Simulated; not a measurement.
## CeTiGe: which magnetic order is lowest

Wanted: the moments of CeTiGe and the energy of each order that was tried.

Program: an electronic-structure code. Level of theory: PBE with U = 7.8 eV on Ce f; plane-wave spin-polarised DFT, collinear, default PAW files, self-consistent single point. Results are calculated unless marked as measured.

In doubt: warnings of the run leave room for a lower electronic state, so energies may not be the lowest and differences between runs may mislead; a part-filled 4f shell, where there is one, can sit in one of many states, so energies may not be the lowest and differences between runs may mislead.

## 1. Set-up

It takes space group P4/nmm (No. 129, tetragonal). The conventional cell has a = 4.062 Å, b = 4.062 Å, c = 7.845 Å, α = 90.00°, β = 90.00°, γ = 90.00°. Nearest to Ce lie 5 Ge at 3.03 to 3.25 Å. Nearest to Ti lie 4 Ge at 2.72 Å and 4 Ti at 2.87 Å. Nearest to Ge lie 4 Ti at 2.72 Å and 5 Ce at 3.03 to 3.25 Å. Farther neighbours are not listed.

## 2. Run 1 (ferro ++)

The first start has every moment pointing the same way.

The input, input.yaml:

```yaml
crystal:
  lattice:
    - [4.062421, 0.0, 0.0]
    - [0.0, 4.062421, 0.0]
    - [0.0, 0.0, 7.845132]
  atoms:
    - { symbol: Ce, position: [0.0, 0.5, 0.354506], spin: 1.0 }
    - { symbol: Ce, position: [0.5, 0.0, 0.645494], spin: 1.0 }
    - { symbol: Ti, position: [0.5, 0.5, 0.0] }
    - { symbol: Ti, position: [0.0, 0.0, 0.0] }
    - { symbol: Ge, position: [0.5, 0.0, 0.230865] }
    - { symbol: Ge, position: [0.0, 0.5, 0.769135] }
magnetization:
  spin_polarized: true
kpoints:
  mp_grid: { grid: [8, 8, 6] }
hamiltonian:
  xc: pbe
  hubbard: { sites: [{ species: Ce, l: f, u_eff: 7.8 }] }
scf:
  occupations: { method: fermi_dirac, width: 0.05 }
  lower_state_search: "off"
checkpoint:
  write: ground.run
  compress: false
  write_wavefunctions: false
  write_every: 100000
```

On the command line:

```
$ dft run input.yaml --threads 4 --pin off --max-ram 8192MiB --backend cpu --events-out ev --progress --plain --runs-dir out
```

Numbers of over 12 decimals in the logs are rounded to 6 here.

Log:

```text
Ce: projections on atomic orbitals take those of the free atom [Kr 4d10] 4f1 5s2 5p6 5d1 6s2, of charge +0.00 (hamiltonian.pseudopotentials.projection_atoms); the dataset's partial waves leave at most 1.4e-5 of an orbital's norm unspanned inside its sphere
Ti: projections on atomic orbitals take those of the free atom [Ne] 3s2 3p6 3d2 4s2, of charge +0.00 (hamiltonian.pseudopotentials.projection_atoms); the dataset's partial waves leave at most 4.1e-7 of an orbital's norm unspanned inside its sphere
Ge: projections on atomic orbitals take those of the free atom [Ar] 3d10 4s2 4p2, of charge +0.00 (hamiltonian.pseudopotentials.projection_atoms); the dataset's partial waves leave at most 1.2e-6 of an orbital's norm unspanned inside its sphere
band count auto-derived: 57, from the close of a first SCF at 47 (N_el = 76.0; filled up to band 38; 47 by the electrons, moments and atoms)
Engine: dft, aarch64-unknown-linux-gnu
Pseudopotentials: kind: paw
Pseudopotential: Ce, paw, valence charge 12, recommended cutoff 420 eV (normal), Ce.paw
Pseudopotential: Ti, paw, valence charge 12, recommended cutoff 420 eV (normal), Ti.paw
Pseudopotential: Ge, paw, valence charge 14, recommended cutoff 420 eV (normal), Ge.paw
Functional definition: PBE
  parameter kappa = 0.804
  parameter beta = 0.066725
  exchange = pbe_x(kappa = kappa, mu = beta*pi^2/3)
  correlation = pbe_c(beta = beta)
Crystal: 6 atoms, lattice volume = 129.470 Å³
Basis set: ecut = 420 eV, 2515 PW (Γ)
Bands: 47, of which v1, the nominal top of the filled ones, is band 38 counted from 1 (37 counted from 0)
Symmetry: 16 space group operations
Space group: P4/nmm (ITA 129), of the structure as read, at distance tolerance 5.1e-5 Å
Magnetic group: BNS 129.411 (UNI 1071), of the structure as read, at distance tolerance 5.1e-5 Å
k-points: 60 of 384
Non-local potential: Ce, projectors of the file, l = 0: 3, l = 1: 2, l = 2: 2, l = 3: 3
Non-local potential: Ti, projectors of the file, l = 0: 3, l = 1: 2, l = 2: 3, l = 3: 1
Non-local potential: Ge, projectors of the file, l = 0: 2, l = 1: 2, l = 2: 3, l = 3: 1
PAW form: soft (Blöchl's): semilocal exchange-correlation on the pseudo side does not see the compensation charge
PAW one-centre angular grid: Ce, 590 points (default); XC on 64 Gauss nodes
PAW one-centre angular grid: Ti, 590 points (default); XC on 64 Gauss nodes
PAW one-centre angular grid: Ge, 590 points (default); XC on 64 Gauss nodes
Initial density: superposition of atomic densities (chi_scale 0.1, normalization cell, long waves kept (reshape's long-wave potential 0.14 eV rms))
Starting moments: Σ|m| = 2 μB on 2 of 6 sites
Initial wavefunctions: pseudopotential atomic-orbital guess
Functional: x = pbe(κ = 0.804, μ = 0.219515), c = pbe(β = 0.066725)
SCF iter   1: F=—  HF=-26751.204999 eV  |F-HF|=—  |Δ(HF+E_count)|=         —  Δρ=9.41e-2 (↑9.41e-2 ↓8.54e-2)  dr2=5.46e1  dr2_m=3.62e-1  M=0.433 μB ∫|m|=0.560 μB  β_m=0.30  ethr=3.10e-3  ⟨swp⟩=8.1  Hψ=26306  notcnv=0
preconditioner: auto → Kerker (q_TF=auto, 2.497 Å⁻¹)  [metal: Δε(μ)=0.011 eV  Ē_g=14.309 eV  σ=0.050 eV  W_gap=0.06  n_scr=38 (ndim 8)  ℏωp=24.4 eV  f_vac=0.001  D(μ)=5.44/eV (n_scr^D=46)]
spin=Collinear: Kerker preconditioning applied to the charge; magnetization (m = ρ↑ − ρ↓) channel mixes plain (no charge-response kernel on spin).
SCF iter   2: F=—  HF=-26744.415800 eV  |F-HF|=—  |Δ(HF+E_count)|=    6.79e0  Δρ=6.71e-2 (↑6.71e-2 ↓6.26e-2)  dr2=1.45e1  dr2_m=1.81e-1  M=0.438 μB ∫|m|=0.511 μB  β_m=0.30  ethr=3.10e-3  ⟨swp⟩=4.5  Hψ=13376  notcnv=0  defer=118
SCF iter   3: F=—  HF=-26739.449985 eV  |F-HF|=—  |Δ(HF+E_count)|=    4.97e0  Δρ=3.48e-2 (↑3.48e-2 ↓3.32e-2)  dr2=3.53e0  dr2_m=9.14e-2  M=0.379 μB ∫|m|=0.439 μB  β_m=0.30  ethr=3.10e-3  ⟨swp⟩=11.8  Hψ=28335  notcnv=0  defer=318
SCF iter   4: F=—  HF=-26745.749604 eV  |F-HF|=—  |Δ(HF+E_count)|=    6.30e0  Δρ=4.16e-1 (↑4.16e-1 ↓4.75e-2)  dr2=3.40e2  dr2_m=4.89e1  M=8.335 μB ∫|m|=8.601 μB  β_m=1.00  ethr=3.10e-3  ⟨swp⟩=18.4  Hψ=61252  notcnv=2  defer=224
SCF iter   5: F=—  HF=-26747.099707 eV  |F-HF|=—  |Δ(HF+E_count)|=    1.35e0  Δρ=4.90e-1 (↑4.90e-1 ↓9.18e-2)  dr2=5.77e2  dr2_m=5.52e1  M=12.150 μB ∫|m|=12.234 μB  β_m=1.00  ethr=3.10e-3  ⟨swp⟩=9.2  Hψ=26741  notcnv=2  defer=99
SCF iter   6: F=—  HF=-26737.830094 eV  |F-HF|=—  |Δ(HF+E_count)|=    9.27e0  Δρ=3.41e-1 (↑3.41e-1 ↓8.82e-2)  dr2=3.23e2  dr2_m=2.44e1  M=9.774 μB ∫|m|=10.091 μB  β_m=1.00  ethr=3.10e-3  ⟨swp⟩=5.9  Hψ=18279  notcnv=1  defer=402
SCF iter   7: F=—  HF=-26750.731571 eV  |F-HF|=—  |Δ(HF+E_count)|=    1.29e1  Δρ=3.83e-1 (↑3.83e-1 ↓8.97e-2)  dr2=3.89e2  dr2_m=3.10e1  M=10.672 μB ∫|m|=10.804 μB  β_m=1.00  ethr=3.10e-3  ⟨swp⟩=3.8  Hψ=10122  notcnv=0  defer=372
SCF iter   8: F=—  HF=-26765.393695 eV  |F-HF|=—  |Δ(HF+E_count)|=    1.47e1  Δρ=5.72e-1 (↑5.72e-1 ↓1.04e-1)  dr2=7.85e2  dr2_m=7.44e1  M=14.146 μB ∫|m|=14.201 μB  β_m=1.00  ethr=3.10e-3  ⟨swp⟩=4.8  Hψ=12677  notcnv=3  defer=368
SCF iter   9: F=—  HF=-26738.287169 eV  |F-HF|=—  |Δ(HF+E_count)|=    2.71e1  Δρ=5.19e-1 (↑5.19e-1 ↓9.91e-2)  dr2=6.70e2  dr2_m=6.27e1  M=13.850 μB ∫|m|=13.925 μB  β_m=1.00  ethr=3.10e-3  ⟨swp⟩=4.3  Hψ=12596  notcnv=0  defer=400
SCF iter  10: F=—  HF=-26771.248174 eV  |F-HF|=—  |Δ(HF+E_count)|=    3.30e1  Δρ=5.71e-1 (↑5.71e-1 ↓1.11e-1)  dr2=7.98e2  dr2_m=7.27e1  M=14.366 μB ∫|m|=14.396 μB  β_m=1.00  ethr=3.10e-3  ⟨swp⟩=4.1  Hψ=12446  notcnv=0  defer=396
[...]
spin-set hold released at iteration 19 (site moments' squared step at or under half its running peak, from the soft ceiling on): the magnetisation degrees of freedom join the quasi-Newton model from the next iteration; the mixer history was flushed
[...]
SCF iter  62: F=—  HF=-26742.333658 eV  |F-HF|=—  |Δ(HF+E_count)|=   4.68e-4  Δρ=2.26e-4 (↑2.26e-4 ↓1.29e-4)  dr2=1.65e-4  dr2_m=2.85e-5  M=2.971 μB ∫|m|=3.055 μB  β_m=1.00  ethr=1.70e-8  ⟨swp⟩=4.3  Hψ=16394  notcnv=0  defer=173
SCF iter  63: F=—  HF=-26742.333531 eV  |F-HF|=—  |Δ(HF+E_count)|=   1.28e-4  Δρ=1.38e-4 (↑9.17e-5 ↓1.38e-4)  dr2=1.07e-4  dr2_m=7.54e-6  M=3.093 μB ∫|m|=3.176 μB  β_m=0.35  ethr=1.70e-8  ⟨swp⟩=4.2  Hψ=13665  notcnv=0  defer=171
SCF iter  64: F=—  HF=-26742.333558 eV  |F-HF|=—  |Δ(HF+E_count)|=   2.69e-5  Δρ=2.13e-4 (↑1.59e-4 ↓2.13e-4)  dr2=8.31e-5  dr2_m=3.68e-5  M=2.990 μB ∫|m|=3.076 μB  β_m=1.00  ethr=1.70e-8  ⟨swp⟩=4.3  Hψ=13806  notcnv=0  defer=170
SCF iter  65: F=—  HF=-26742.333574 eV  |F-HF|=—  |Δ(HF+E_count)|=   1.63e-5  Δρ=1.44e-4 (↑7.71e-5 ↓1.44e-4)  dr2=8.43e-5  dr2_m=1.11e-5  M=3.010 μB ∫|m|=3.095 μB  β_m=1.00  ethr=1.70e-8  ⟨swp⟩=3.8  Hψ=12136  notcnv=0  defer=170
SCF iter  66: F=—  HF=-26742.333567 eV  |F-HF|=—  |Δ(HF+E_count)|=   6.88e-6  Δρ=4.90e-5 (↑2.59e-5 ↓4.90e-5)  dr2=1.18e-5  dr2_m=1.23e-6  M=3.030 μB ∫|m|=3.114 μB  β_m=1.00  ethr=1.70e-8  ⟨swp⟩=3.5  Hψ=11792  notcnv=0  defer=170
SCF iter  67: F=—  HF=-26742.333565 eV  |F-HF|=—  |Δ(HF+E_count)|=   2.26e-6  Δρ=1.16e-5 (↑4.80e-6 ↓1.16e-5)  dr2=4.93e-7  dr2_m=6.55e-8  M=3.039 μB ∫|m|=3.123 μB  β_m=1.00  ethr=1.55e-8  ⟨swp⟩=2.7  Hψ=10092  notcnv=0  defer=170
SCF iter  68: F=-26742.333564 eV  HF=-26742.333564 eV  |F-HF|=2.36e-9  |Δ(HF+E_count)|=   2.38e-7  Δρ=1.52e-6 (↑1.20e-6 ↓1.52e-6)  dr2=4.94e-9  dr2_m=1.62e-9  M=3.042 μB ∫|m|=3.125 μB  ethr=1.32e-10  ⟨swp⟩=17.2  Hψ=41562  notcnv=0
SCF 1, on 47 bands, converged in 68 iterations: F = -26742.333564 eV; the run's SCF on all bands comes behind
  greatest PAW one-centre occupation: 0.999 electrons in one spin orbital (limit 2), on the Ti atom at site 3 (counted from 0), in its partial waves of l = 0
The result of the SCF on 47 bands, without forces or a stress, told ahead of the SCF on all bands, whose result is the run's:
No search for a lower state was made along the close's negative reading: the deck asks for none (scf.lower_state_search: off) (following: asked_to_warn; scf.lower_state_search in the input reference).
SCF converged after 68 iterations
Magnetization: 3.0421 μB (39.5211 up, 36.4789 down)
Absolute magnetization: 3.1124 μB (∫|ρ↑−ρ↓|, with the PAW one-centre terms)
Spin contamination: 0.0717 ħ² per cell (⟨S²⟩ above its minimum at these occupations)
Per-site moments (μB) at R_I (Å): [(1.115904, 1.250664), (1.115904, 1.250664), (0.090573, 1.122587), (0.090573, 1.122587), (-0.011744, 1.122587), (-0.011744, 1.122587)]
Free energy (F): -26742.333564 eV
Harris-Foulkes:  -26742.333564 eV  (|F-HF|=2.36e-9)
Internal energy: -26742.272104 eV  (E = F + TS)
E sigma→0 (E₀):  -26742.302834 eV
Entropy (-TS):   -0.061461 eV (-10.243 meV/atom)
Fermi energy:    13.269162 eV
--- Per-component energies (eV) ---
  E_band       = -492.302568
  E_kinetic    = 1512.718763
  E_local      = -7529.210071  (includes V_loc(G=0)·N_el)
  E_nonlocal   = 776.586259
  E_hartree    = 3262.365712
  E_xc         = -794.888055
  E_vxc        = -871.939831  (∫ρ·V_xc dr)
  E_hubbard    = 0.377132  (on-site DFT+U / exact-exchange correction)
  E_vhub       = -7.303879  (the Hubbard potential's part of the band-sum identity)
  E_paw        = -17094.198708  (= ΣΔE_a)
  E_vpaw       = -897.883527  (= ΣTr[D̂ρ^β])
  E_aug_tail   = 0.000815  (compensation charges beyond the density's cutoff)
  E_ewald      = -6876.023951
  E_smearing   = -0.061461  (= −TS)
  E_closure    = 0.000000  (closes the sum)
  Σ components = -26742.333564   (vs F -26742.333564, Δ=0.00e0)
--- Band table (eV; the first three rows and the last of 120) ---
  k-point 0 ↑: bands = [... 34 lower, 11.6514, 12.1261, 12.4617, 13.1304, 13.1304, 13.3234, 13.8009, 14.6080, ... 5 higher]
  k-point 1 ↑: bands = [... 34 lower, 11.7024, 12.3229, 12.4659, 13.0726, 13.0726, 13.3937, 13.5207, 14.6787, ... 5 higher]
  k-point 2 ↑: bands = [... 34 lower, 11.8299, 12.4745, 12.7649, 12.9600, 12.9600, 13.1032, 13.4096, 14.8847, ... 5 higher]
  k-point 59 ↓: bands = [... 34 lower, 12.8467, 12.8467, 13.2136, 13.2136, 14.1342, 14.1342, 15.1506, 15.1506, ... 5 higher]
Of that result alone: The SCF converged. Along the directions that its mixing steps explored, a Ritz value of the dielectric operator 1 − χ₀K read negative at each of the last 4 readings (its real part and the size of its imaginary part sum to between -0.19 and -0.18).
Bands: 57, of which v1, the nominal top of the filled ones, is band 38 counted from 1 (37 counted from 0)
Initial density: handed on by an earlier stage of this run
Starting moments: Σ|m| = 2 μB on 2 of 6 sites; this step starts from the density that it was given
iter 1 solved again at ethr=1.24e-7 eV; its pass at ethr=3.10e-3 eV (dr2=9.41e-5 eV) is discarded
SCF iter   1: F=—  HF=-26742.333565 eV  |F-HF|=—  |Δ(HF+E_count)|=         —  Δρ=1.49e-6 (↑1.22e-6 ↓1.49e-6)  dr2=4.81e-9  dr2_m=1.60e-9  M=3.042 μB ∫|m|=3.125 μB  β_m=0.30  ethr=1.24e-7  ⟨swp⟩=4.2  Hψ=54996  notcnv=0
eigensolver tolerance schedule: the retry pair's looser diagonalisation over-reported the residual by 19581.01 of it (diagonalisation noise at 3.60 of the residual, at the tolerance the schedule requests for it); recorded, not acted on — ethr = c·dr2/N_el stays at c = 1.0e-1
preconditioner: auto → Kerker (q_TF=auto, 2.497 Å⁻¹)  [metal: Δε(μ)=0.009 eV  Ē_g=16.364 eV  σ=0.050 eV  W_gap=0.04  n_scr=38 (ndim 8)  ℏωp=24.4 eV  f_vac=0.002  D(μ)=7.60/eV (n_scr^D=76)]
spin=Collinear: Kerker preconditioning applied to the charge; magnetization (m = ρ↑ − ρ↓) channel mixes plain (no charge-response kernel on spin).
SCF iter   2: F=-26742.333564 eV  HF=-26742.333564 eV  |F-HF|=1.24e-9  |Δ(HF+E_count)|=   2.05e-7  Δρ=1.40e-6 (↑1.40e-6 ↓1.16e-6)  dr2=1.14e-9  dr2_m=1.78e-9  M=3.042 μB ∫|m|=3.125 μB  ethr=6.33e-12  ⟨swp⟩=11.0  Hψ=32315  notcnv=0
SCF 2 converged in 2 iterations: F = -26742.333564 eV  dr2 = 1.14e-9
No search for a lower state was made along the close's negative reading: the deck asks for none (scf.lower_state_search: off) (following: asked_to_warn; scf.lower_state_search in the input reference).
SCF converged after 70 iterations (68 of them on 47 bands)
Magnetization: 3.0421 μB (39.5210 up, 36.4790 down)
Absolute magnetization: 3.1124 μB (∫|ρ↑−ρ↓|, with the PAW one-centre terms)
Spin contamination: 0.0717 ħ² per cell (⟨S²⟩ above its minimum at these occupations)
Per-site moments (μB) at R_I (Å): [(1.115904, 1.250664), (1.115904, 1.250664), (0.090561, 1.122587), (0.090561, 1.122587), (-0.011744, 1.122587), (-0.011744, 1.122587)]
Free energy (F): -26742.333564 eV
Harris-Foulkes:  -26742.333564 eV  (|F-HF|=1.24e-9)
Internal energy: -26742.272104 eV  (E = F + TS)
E sigma→0 (E₀):  -26742.302834 eV
Entropy (-TS):   -0.061461 eV (-10.243 meV/atom)
Fermi energy:    13.269166 eV
--- Per-component energies (eV) ---
  E_band       = -492.302217
  E_kinetic    = 1512.718611
  E_local      = -7529.206523  (includes V_loc(G=0)·N_el)
  E_nonlocal   = 776.585879
  E_hartree    = 3262.362530
  E_xc         = -794.888172
  E_vxc        = -871.939980  (∫ρ·V_xc dr)
  E_hubbard    = 0.377133  (on-site DFT+U / exact-exchange correction)
  E_vhub       = -7.303876  (the Hubbard potential's part of the band-sum identity)
  E_paw        = -17094.198426  (= ΣΔE_a)
  E_vpaw       = -897.883124  (= ΣTr[D̂ρ^β])
  E_aug_tail   = 0.000815  (compensation charges beyond the density's cutoff)
  E_ewald      = -6876.023951
  E_smearing   = -0.061461  (= −TS)
  E_closure    = 0.000000  (closes the sum)
  Σ components = -26742.333564   (vs F -26742.333564, Δ=0.00e0)
--- Band table (eV; the first three rows and the last of 120) ---
  k-point 0 ↑: bands = [... 34 lower, 11.6514, 12.1261, 12.4617, 13.1304, 13.1304, 13.3234, 13.8009, 14.6080, ... 15 higher]
  k-point 1 ↑: bands = [... 34 lower, 11.7024, 12.3229, 12.4660, 13.0726, 13.0726, 13.3937, 13.5207, 14.6787, ... 15 higher]
  k-point 2 ↑: bands = [... 34 lower, 11.8298, 12.4745, 12.7649, 12.9600, 12.9600, 13.1032, 13.4096, 14.8847, ... 15 higher]
  k-point 59 ↓: bands = [... 34 lower, 12.8467, 12.8467, 13.2136, 13.2136, 14.1342, 14.1342, 15.1506, 15.1506, ... 15 higher]
Occupation matrices written to <dir>
```

Wall time 2.8 min (4 threads of Arm Neoverse V2, shared host); peak memory 1.1 GiB; 10 min of CPU time.

Site moment by atom:

| atom | site moment (μB) |
| --- | --- |
| Ce1 | 1.12 |
| Ce2 | 1.12 |
| Ti3 | 0.09 |
| Ti4 | 0.09 |
| Ge5 | -0.01 |
| Ge6 | -0.01 |

The run ends ferromagnetic, with moments up to 1.12 μB.

(Part 1 of 2 ends here.)

[Logs and program files are shortened in this print: banners, set-up blocks, solver, clock and traceback lines can be left out without a mark of their own.]

[Logs are printed without paths, hosts, clocks, repeated set-up lines and the standing remarks that a program may print on its own settings, such as how far it seeks lower states.]

[Hosts, paths, dates, database ids (printed as entryN), source tags and the programs' standing remarks are cut or masked in the printed files.]

[Where a cell is said to come from a database of computed structures, the database is the Materials Project.]
